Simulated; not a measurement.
**LiFeP2O7: paramagnetic NMR shifts**

How far does Fe shift the 7Li, 31P and 17O resonances of LiFeP2O7 at 320 K?

Calculated with an electronic-structure code; DFT, PBEsol+U, plane-wave PAW, default files (PAW set soft_2), collinear spin, scalar-relativistic.

**1. Set-up**

The cell holds 22 atoms: 2 Fe, 4 P, 14 O and 2 Li. Its edges and angles: a = 6.364 Å, b = 6.425 Å, c = 6.956 Å, α = 84.6°, β = 67.2°, γ = 81.9°.

The cell is a computed entry of the Materials Project; it need not be the form that is stable at ambient conditions. The atoms were relaxed beforehand at this level of theory at fixed cell, with all moments parallel.

**2. All moments parallel**

With all Fe moments parallel, the spin density at each nucleus is that of the fully magnetised paramagnet. A Hubbard U holds the open shell closer to the ion than the plain functional does, which changes how much spin reaches the ligands.

Input file input.yaml:

```yaml
crystal:
  lattice:
    - [6.36399, 0.0, 0.0]
    - [0.902237, 6.361552, 0.0]
    - [2.69344, 0.277591, 6.407176]
  atoms:
    - { symbol: Fe, position: [0.9009938025, 0.3533614279, 0.2234844767], spin: 5.0 }
    - { symbol: Fe, position: [0.0990061975, 0.6466385721, 0.7765155233], spin: 5.0 }
    - { symbol: P, position: [0.7887675693, 0.8662635104, 0.2261537258] }
    - { symbol: P, position: [0.2112324307, 0.1337364896, 0.7738462742] }
    - { symbol: P, position: [0.6587939517, 0.613804825, 0.6384256328] }
    - { symbol: P, position: [0.3412060483, 0.386195175, 0.3615743672] }
    - { symbol: O, position: [0.0602825646, 0.9669815398, 0.7685834862] }
    - { symbol: O, position: [0.7852584452, 0.6911284254, 0.7611220198] }
    - { symbol: O, position: [0.9458219255, 0.6665644092, 0.1169127899] }
    - { symbol: O, position: [0.4077139217, 0.6006278636, 0.7777742075] }
    - { symbol: O, position: [0.5922860783, 0.3993721364, 0.2222257925] }
    - { symbol: O, position: [0.7793846014, 0.4124132818, 0.5240957836] }
    - { symbol: O, position: [0.6533909657, 0.7968161244, 0.4648901813] }
    - { symbol: O, position: [0.0541780745, 0.3334355908, 0.8830872101] }
    - { symbol: O, position: [0.2147415548, 0.3088715746, 0.2388779802] }
    - { symbol: O, position: [0.3466090343, 0.2031838756, 0.5351098187] }
    - { symbol: O, position: [0.9397174354, 0.0330184602, 0.2314165138] }
    - { symbol: O, position: [0.3888808343, 0.0525939798, 0.8624989802] }
    - { symbol: O, position: [0.6111191657, 0.9474060202, 0.1375010198] }
    - { symbol: O, position: [0.2206153986, 0.5875867182, 0.4759042164] }
    - { symbol: Li, position: [0.2977172785, 1.0069646326, 0.160367808] }
    - { symbol: Li, position: [0.7022827215, -0.0069646326, 0.839632192] }
magnetization:
  spin_polarized: true
kpoints:
  mp_grid: { grid: [4, 3, 3] }
scf:
  lower_state_search: "off"
  occupations: { method: fermi_dirac, width: 0.02 }
hamiltonian:
  xc: pbesol
  hubbard: [{ species: Fe, l: d, u_eff: 4 }]
output:
  efg:
    contact_densities: true
    quadrupole_moments_barn: { O: -0.02558, Li: -0.0401 }
  forces: false
  write_density: true
  write_potential: true
  elf: true
  volumetric_format: npy
```

Run with:

```sh
> dft run input.yaml --threads 8 --pin off --max-ram 16384MiB --backend cpu --events-out ev --progress --plain --runs-dir out
```

Numbers of over 12 decimals in the logs are rounded to 6 here.

Output:

```text
[a pick of lines, long numbers rounded; other set-up, energy and force rows are left out]
Functional definition: PBEsol
Crystal: 22 atoms, lattice volume = 259.394 Å³
Basis set: ecut = 420 eV, 5081 PW (Γ)
Symmetry: 2 space group operations
Magnetic group: BNS 2.4 (UNI 4), of the structure as read, at distance tolerance 6.4e-5 Å
k-points: 19 of 36
Functional: x = pbesol(κ = 0.804, μ = 0.123457), c = pbesol(β = 0.046)
SCF iter   1: F=—  HF=-20139.913115 eV  |F-HF|=—  |Δ(HF+E_count)|=         —  Δρ=2.74e-1 (↑5.63e-2 ↓2.74e-1)  dr2=3.14e2  dr2_m=3.71e1  M=3.911 μB ∫|m|=4.178 μB  β_m=0.30  ethr=3.10e-3  ⟨swp⟩=7.0  Hψ=17125  notcnv=0  defer=82
preconditioner: auto → Kerker (q_TF=auto, 2.468 Å⁻¹)  [metal: Δε(μ)=0.006 eV  Ē_g=15.910 eV  σ=0.020 eV  W_gap=0.08  n_scr=66 (ndim 8)  ℏωp=25.5 eV  f_vac=0.070  D(μ)=23.88/eV (n_scr^D=302)]
SCF iter   2: F=—  HF=-20131.066709 eV  |F-HF|=—  |Δ(HF+E_count)|=    8.85e0  Δρ=9.21e-2 (↑5.74e-2 ↓9.21e-2)  dr2=3.77e1  dr2_m=2.32e0  M=10.000 μB ∫|m|=10.004 μB  β_m=1.00  ethr=3.10e-3  ⟨swp⟩=4.5  Hψ=8790  notcnv=0  defer=676
preconditioner: auto → Resta (q_TF=auto, 2.468 Å⁻¹)  ε∞=3.5  [insulator: Δε(μ)=2.613 eV  Ē_g=16.080 eV  σ=0.020 eV  W_gap=1.00  n_scr=66 (ndim 8)  ℏωp=25.5 eV  f_vac=0.068  D(μ)=0.00/eV (n_scr^D=0)  ε∞_Penn≈3.5]
SCF iter   3: F=—  HF=-20123.219062 eV  |F-HF|=—  |Δ(HF+E_count)|=    7.85e0  Δρ=4.11e-2 (↑3.68e-2 ↓4.11e-2)  dr2=1.20e1  dr2_m=3.87e-2  M=10.000 μB ∫|m|=10.010 μB  β_m=1.00  ethr=3.10e-3  ⟨swp⟩=3.6  Hψ=7745  notcnv=0  defer=717
SCF iter   4: F=—  HF=-20121.867910 eV  |F-HF|=—  |Δ(HF+E_count)|=    1.35e0  Δρ=1.90e-2 (↑1.31e-2 ↓1.90e-2)  dr2=1.18e0  dr2_m=1.38e-1  M=10.000 μB ∫|m|=10.007 μB  β_m=0.30  ethr=3.10e-3  ⟨swp⟩=3.6  Hψ=7620  notcnv=0  defer=725
SCF iter   5: F=—  HF=-20122.458076 eV  |F-HF|=—  |Δ(HF+E_count)|=   5.90e-1  Δρ=1.38e-2 (↑1.07e-2 ↓1.38e-2)  dr2=1.39e0  dr2_m=1.40e-2  M=10.000 μB ∫|m|=10.017 μB  β_m=1.00  ethr=8.29e-4  ⟨swp⟩=3.6  Hψ=6983  notcnv=0  defer=721
SCF iter   6: F=—  HF=-20122.443901 eV  |F-HF|=—  |Δ(HF+E_count)|=   1.42e-2  Δρ=7.00e-3 (↑7.00e-3 ↓6.18e-3)  dr2=4.77e-1  dr2_m=2.00e-3  M=10.000 μB ∫|m|=10.017 μB  β_m=0.30  ethr=8.29e-4  ⟨swp⟩=2.4  Hψ=5290  notcnv=0  defer=720
SCF iter   7: F=—  HF=-20122.491628 eV  |F-HF|=—  |Δ(HF+E_count)|=   4.77e-2  Δρ=3.20e-3 (↑3.20e-3 ↓1.53e-3)  dr2=3.62e-2  dr2_m=8.58e-3  M=10.000 μB ∫|m|=10.016 μB  β_m=0.30  ethr=3.36e-4  ⟨swp⟩=3.2  Hψ=5373  notcnv=0  defer=720
SCF iter   8: F=—  HF=-20122.552203 eV  |F-HF|=—  |Δ(HF+E_count)|=   6.06e-2  Δρ=2.37e-3 (↑2.37e-3 ↓1.27e-3)  dr2=1.16e-2  dr2_m=6.16e-3  M=10.000 μB ∫|m|=10.018 μB  β_m=0.30  ethr=2.55e-5  ⟨swp⟩=3.3  Hψ=5548  notcnv=0  defer=719
SCF iter   9: F=—  HF=-20122.588393 eV  |F-HF|=—  |Δ(HF+E_count)|=   3.62e-2  Δρ=2.70e-3 (↑1.15e-3 ↓2.70e-3)  dr2=1.06e-2  dr2_m=8.12e-3  M=10.000 μB ∫|m|=10.018 μB  β_m=0.30  ethr=8.14e-6  ⟨swp⟩=3.1  Hψ=5645  notcnv=0  defer=719
SCF iter  10: F=—  HF=-20122.603419 eV  |F-HF|=—  |Δ(HF+E_count)|=   1.50e-2  Δρ=1.53e-3 (↑8.54e-4 ↓1.53e-3)  dr2=2.49e-3  dr2_m=3.20e-3  M=10.000 μB ∫|m|=10.020 μB  β_m=1.00  ethr=7.45e-6  ⟨swp⟩=2.3  Hψ=3330  notcnv=0  defer=719
SCF iter  11: F=—  HF=-20122.613612 eV  |F-HF|=—  |Δ(HF+E_count)|=   1.02e-2  Δρ=2.93e-4 (↑2.93e-4 ↓2.44e-4)  dr2=1.53e-4  dr2_m=1.45e-4  M=10.000 μB ∫|m|=10.023 μB  β_m=1.00  ethr=1.76e-6  ⟨swp⟩=2.3  Hψ=6031  notcnv=0  defer=719
SCF iter  12: F=—  HF=-20122.616546 eV  |F-HF|=—  |Δ(HF+E_count)|=   2.93e-3  Δρ=2.59e-4 (↑6.41e-5 ↓2.59e-4)  dr2=1.76e-4  dr2_m=4.07e-5  M=10.000 μB ∫|m|=10.024 μB  β_m=1.00  ethr=1.07e-7  ⟨swp⟩=2.0  Hψ=6386  notcnv=0  defer=719
SCF iter  13: F=—  HF=-20122.618307 eV  |F-HF|=—  |Δ(HF+E_count)|=   1.76e-3  Δρ=9.30e-5 (↑3.90e-5 ↓9.30e-5)  dr2=1.30e-5  dr2_m=4.85e-6  M=10.000 μB ∫|m|=10.024 μB  β_m=0.30  ethr=1.07e-7  ⟨swp⟩=2.1  Hψ=5349  notcnv=0  defer=719
SCF iter  14: F=—  HF=-20122.619256 eV  |F-HF|=—  |Δ(HF+E_count)|=   9.49e-4  Δρ=1.30e-4 (↑5.90e-5 ↓1.30e-4)  dr2=9.15e-5  dr2_m=7.16e-6  M=10.000 μB ∫|m|=10.024 μB  β_m=0.30  ethr=9.12e-9  ⟨swp⟩=2.8  Hψ=6367  notcnv=0  defer=719
SCF iter  15: F=—  HF=-20122.619824 eV  |F-HF|=—  |Δ(HF+E_count)|=   5.69e-4  Δρ=7.70e-5 (↑3.39e-5 ↓7.70e-5)  dr2=1.13e-5  dr2_m=6.03e-6  M=10.000 μB ∫|m|=10.024 μB  β_m=0.65  ethr=9.12e-9  ⟨swp⟩=2.0  Hψ=5740  notcnv=0  defer=719
SCF iter  16: F=—  HF=-20122.620536 eV  |F-HF|=—  |Δ(HF+E_count)|=   7.12e-4  Δρ=2.16e-4 (↑9.76e-5 ↓2.16e-4)  dr2=2.19e-4  dr2_m=1.18e-5  M=10.000 μB ∫|m|=10.024 μB  β_m=0.52  ethr=7.93e-9  ⟨swp⟩=2.8  Hψ=7359  notcnv=0  defer=719
SCF iter  17: F=—  HF=-20122.620503 eV  |F-HF|=—  |Δ(HF+E_count)|=   3.34e-5  Δρ=4.86e-5 (↑1.69e-5 ↓4.86e-5)  dr2=2.31e-6  dr2_m=1.62e-6  M=10.000 μB ∫|m|=10.024 μB  β_m=0.76  ethr=7.93e-9  ⟨swp⟩=2.9  Hψ=6260  notcnv=0  defer=719
SCF iter  18: F=—  HF=-20122.620507 eV  |F-HF|=—  |Δ(HF+E_count)|=   4.37e-6  Δρ=1.72e-5 (↑7.68e-6 ↓1.72e-5)  dr2=1.00e-6  dr2_m=1.28e-7  M=10.000 μB ∫|m|=10.024 μB  β_m=0.79  ethr=1.63e-9  ⟨swp⟩=2.1  Hψ=5717  notcnv=0  defer=719
SCF iter  19: F=—  HF=-20122.620507 eV  |F-HF|=—  |Δ(HF+E_count)|=   1.10e-7  Δρ=8.44e-6 (↑7.32e-6 ↓8.44e-6)  dr2=4.55e-7  dr2_m=9.50e-9  M=10.000 μB ∫|m|=10.024 μB  β_m=0.64  ethr=7.05e-10  ⟨swp⟩=2.6  Hψ=5371  notcnv=0  defer=719
[...]
atom   4  P  V_zz =    +5.099102   η = 0.6415   by run symmetry: allowed
            electrostatic potential = -1488.191005 V   contact ρ = 15949.792537 e/Å³   contact ρ_s (e/Å³): all electrons +0.182088, valence +0.179649
  atom   5  P  V_zz =    +5.616457   η = 0.0707   by run symmetry: allowed
            electrostatic potential = -1488.195065 V   contact ρ = 15949.474209 e/Å³   contact ρ_s (e/Å³): all electrons +0.460247, valence +0.452619
  atom   6  P  V_zz =    +5.616457   η = 0.0707   by run symmetry: allowed
            electrostatic potential = -1488.195065 V   contact ρ = 15949.474209 e/Å³   contact ρ_s (e/Å³): all electrons +0.460247, valence +0.452619
  atom   7  O  V_zz =    +9.562867   η = 0.2931   by run symmetry: allowed   C_q = -5.9148 MHz
            electrostatic potential = -619.384936 V   contact ρ = 2142.459345 e/Å³   contact ρ_s (e/Å³): all electrons +0.671111, valence +0.810913
  atom   8  O  V_zz =    +9.971552   η = 0.2556   by run symmetry: allowed   C_q = -6.1676 MHz
            electrostatic potential = -619.585048 V   contact ρ = 2142.176042 e/Å³   contact ρ_s (e/Å³): all electrons +0.719318, valence +0.859902
  atom   9  O  V_zz =    +9.102462   η = 0.7964   by run symmetry: allowed   C_q = -5.6301 MHz
            electrostatic potential = -619.084190 V   contact ρ = 2142.660634 e/Å³   contact ρ_s (e/Å³): all electrons +1.053204, valence +1.241868
  atom  10  O  V_zz =   +10.108953   η = 0.1627   by run symmetry: allowed   C_q = -6.2526 MHz
            electrostatic potential = -619.678579 V   contact ρ = 2142.508359 e/Å³   contact ρ_s (e/Å³): all electrons +0.846719, valence +1.035338
  atom  11  O  V_zz =   +10.108953   η = 0.1627   by run symmetry: allowed   C_q = -6.2526 MHz
            electrostatic potential = -619.678579 V   contact ρ = 2142.508359 e/Å³   contact ρ_s (e/Å³): all electrons +0.846719, valence +1.035338
  atom  12  O  V_zz =    +9.388756   η = 0.4841   by run symmetry: allowed   C_q = -5.8071 MHz
            electrostatic potential = -619.601514 V   contact ρ = 2142.952801 e/Å³   contact ρ_s (e/Å³): all electrons +0.787613, valence +0.961362
  atom  13  O  V_zz =   +13.855703   η = 0.2957   by run symmetry: allowed   C_q = -8.5701 MHz
            electrostatic potential = -618.466705 V   contact ρ = 2140.960651 e/Å³   contact ρ_s (e/Å³): all electrons +0.039662, valence +0.061743
  atom  14  O  V_zz =    +9.102462   η = 0.7964   by run symmetry: allowed   C_q = -5.6301 MHz
            electrostatic potential = -619.084190 V   contact ρ = 2142.660634 e/Å³   contact ρ_s (e/Å³): all electrons +1.053204, valence +1.241868
  atom  15  O  V_zz =    +9.971552   η = 0.2556   by run symmetry: allowed   C_q = -6.1676 MHz
            electrostatic potential = -619.585048 V   contact ρ = 2142.176042 e/Å³   contact ρ_s (e/Å³): all electrons +0.719318, valence +0.859902
  atom  16  O  V_zz =   +13.855703   η = 0.2957   by run symmetry: allowed   C_q = -8.5701 MHz
            electrostatic potential = -618.466705 V   contact ρ = 2140.960651 e/Å³   contact ρ_s (e/Å³): all electrons +0.039662, valence +0.061743
  atom  17  O  V_zz =    +9.562867   η = 0.2931   by run symmetry: allowed   C_q = -5.9148 MHz
            electrostatic potential = -619.384936 V   contact ρ = 2142.459345 e/Å³   contact ρ_s (e/Å³): all electrons +0.671111, valence +0.810913
  atom  18  O  V_zz =    +8.510559   η = 0.2352   by run symmetry: allowed   C_q = -5.2640 MHz
            electrostatic potential = -620.235397 V   contact ρ = 2142.481749 e/Å³   contact ρ_s (e/Å³): all electrons +0.008929, valence +0.024334
  atom  19  O  V_zz =    +8.510559   η = 0.2352   by run symmetry: allowed   C_q = -5.2640 MHz
            electrostatic potential = -620.235397 V   contact ρ = 2142.481749 e/Å³   contact ρ_s (e/Å³): all electrons +0.008929, valence +0.024334
  atom  20  O  V_zz =    +9.388756   η = 0.4841   by run symmetry: allowed   C_q = -5.8071 MHz
            electrostatic potential = -619.601514 V   contact ρ = 2142.952801 e/Å³   contact ρ_s (e/Å³): all electrons +0.787613, valence +0.961362
  atom  21  Li V_zz =    -0.107786   η = 0.9558   by run symmetry: allowed   C_q = +0.1045 MHz
            electrostatic potential = -168.174017 V   contact ρ = 92.951938 e/Å³   contact ρ_s (e/Å³): all electrons +0.005116, valence +0.005046
  atom  22  Li V_zz =    -0.107786   η = 0.9558   by run symmetry: allowed   C_q = +0.1045 MHz
            electrostatic potential = -168.174017 V   contact ρ = 92.951938 e/Å³   contact ρ_s (e/Å³): all electrons +0.005116, valence +0.005046
--- Band table (eV; the first three rows and the last of 38) ---
  k-point 0 ↑: bands = ["-87.0179", "-87.0177", "-53.1726", "-53.1693", "-53.0784", "-53.0782", "-53.0283", "-53.0281", "-37.9364", "-37.9187", "-17.2064", "-16.9443", "-15.8539", "-15.8027", "-14.7090", "-14.4214", "-14.0129", "-14.0021", "-13.9306", "-13.8313", "-13.7610", "-13.7590", "-13.5515", "-13.5213", "-6.1030", "-6.0768", "-4.4799", "-4.3213", "-3.9014", "-3.7287", "-3.5800", "-2.9860", "-2.9718", "-2.7163" [...]
  k-point 1 ↑: bands = ["-87.0179", "-87.0177", "-53.1726", "-53.1693", "-53.0784", "-53.0782", "-53.0283", "-53.0281", "-37.9364", "-37.9187", "-17.1583", "-16.9709", "-15.9543", "-15.7885", "-14.5931", "-14.4589", "-14.0463", "-13.9797", "-13.9288", "-13.8228", "-13.7847", "-13.7350", "-13.5634", "-13.5080", "-6.2015", "-6.0735", "-4.5125", "-4.2881", "-3.7881", "-3.7176", "-3.4815", "-3.1038", "-2.9203", "-2.7874" [...]
  k-point 2 ↑: bands = ["-87.0179", "-87.0177", "-53.1726", "-53.1693", "-53.0784", "-53.0782", "-53.0283", "-53.0281", "-37.9364", "-37.9187", "-17.1382", "-17.0065", "-15.8322", "-15.7978", "-14.6491", "-14.4987", "-14.0920", "-14.0093", "-13.9027", "-13.8384", "-13.7666", "-13.7526", "-13.5420", "-13.5205", "-6.0705", "-6.0587", "-4.3856", "-4.2908", "-3.7903", "-3.4352", "-3.3883", "-3.0447", "-2.9326", "-2.7752" [...]
  k-point 18 ↓: bands = ["-81.9898", "-81.9896", "-48.2257", "-48.2209", "-48.1758", "-48.1754", "-48.1248", "-48.1245", "-37.9354", "-37.9177", "-17.0219", "-16.9383", "-15.7249", "-15.6485", "-14.4126", "-14.3866", "-14.0434", "-13.8314", "-13.6902", "-13.6491", "-13.5503", "-13.4910", "-13.4568", "-13.4081", "-5.9124", "-5.8707", "-3.5490", "-2.8976", "-2.4801", "-2.4390", "-2.1318", "-1.6114", "-1.5179", "-1.2756 [...]
Occupation matrices written to <dir>
[key lines of the parts left out:]
SCF converged after 20 iterations
Magnetization: 10.0000 μB (76.0000 up, 66.0000 down)
Free energy (F): -20122.620507 eV
Fermi energy:    4.994985 eV
```

Elapsed: 27 s, on 8 threads of Arm Neoverse V1, shared host; peak memory 1.9 GiB.

The cell holds 10.00 μB on 2 Fe, so S = 2.50. The contact field is B = (2μ₀/3) μB ρ_s, 7.769 T for 1 e/Å³, and A_iso = γB/(2πS) sums over all ions. The valence part leaves out the polarisation of the shells that the files keep in the core (H has none; for Li and Na most or all inner electrons count as valence):

| site | atom | atoms in cell | links to Fe | field (T) | valence part (T) | A_iso (MHz) |
| --- | --- | --- | --- | --- | --- | --- |
| Li | 21 | 2 | 1 Fe through links of 94 to 98° (2) | 0.0397 | 0.0392 | 0.263 |
| P(1) | 3 | 2 | 3 Fe through links of 122 to 126° (2) and 134° (1) | 1.41 | 1.40 | 9.76 |
| P(2) | 5 | 2 | 3 Fe through links of 131 to 139° (2) and 143° (1) | 3.58 | 3.52 | 24.7 |
| O(1) | 7 | 2 | bonded to 1 Fe at 2.04 Å | 5.21 | 6.30 | -12.0 |
| O(2) | 8 | 2 | bonded to 1 Fe at 2.02 Å | 5.59 | 6.68 | -12.9 |
| O(3) | 9 | 2 | bonded to 2 Fe at 2.10 to 2.19 Å | 8.18 | 9.65 | -18.9 |
| O(4) | 10 | 2 | bonded to 1 Fe at 1.95 Å | 6.58 | 8.04 | -15.2 |
| O(5) | 12 | 2 | bonded to 1 Fe at 1.98 Å | 6.12 | 7.47 | -14.1 |
| O(6) | 13 | 2 | no Fe within 3.2 Å | 0.308 | 0.480 | -0.712 |
| O(7) | 18 | 2 | no Fe within 3.2 Å | 0.0694 | 0.189 | -0.160 |

Spin density in the ab plane at fractional z = 0.222, with atoms of Fe and P and O within 0.2 Å of it.

Ten even steps from '0' (0.00 × 1e0 e/Å³) to '9' (8.93 × 1e0 e/Å³), each cell a mean:
```
000000000000000000
000000000000000000
000000000000000000
000000000000000000
000000000000000000
000000000000000000
000000000000000000
000000000000000000
000000000000000000
000000000000000010
000000000000000352
000000000000000495
000000000000000132
000000000000000000
000000000000000000
000000000000000000
000000000000000000
000000000000000000
```
Columns run along a (6.4 Å), rows up along b (6.4 Å). Atoms in or near the plane, at fractional coordinates: Fe at (0.90, 0.35), P at (0.79, 0.87), O at (0.59, 0.40), O at (0.21, 0.31), O at (0.94, 0.03).

(Part 1 of 2 ends here.)

[Logs are printed without paths, hosts, clocks, repeated set-up lines and the standing remarks that a program may print on its own settings, such as how far it seeks lower states.]

[Hosts, paths, dates, database ids (printed as entryN), source tags and the programs' standing remarks are cut or masked in the printed files.]
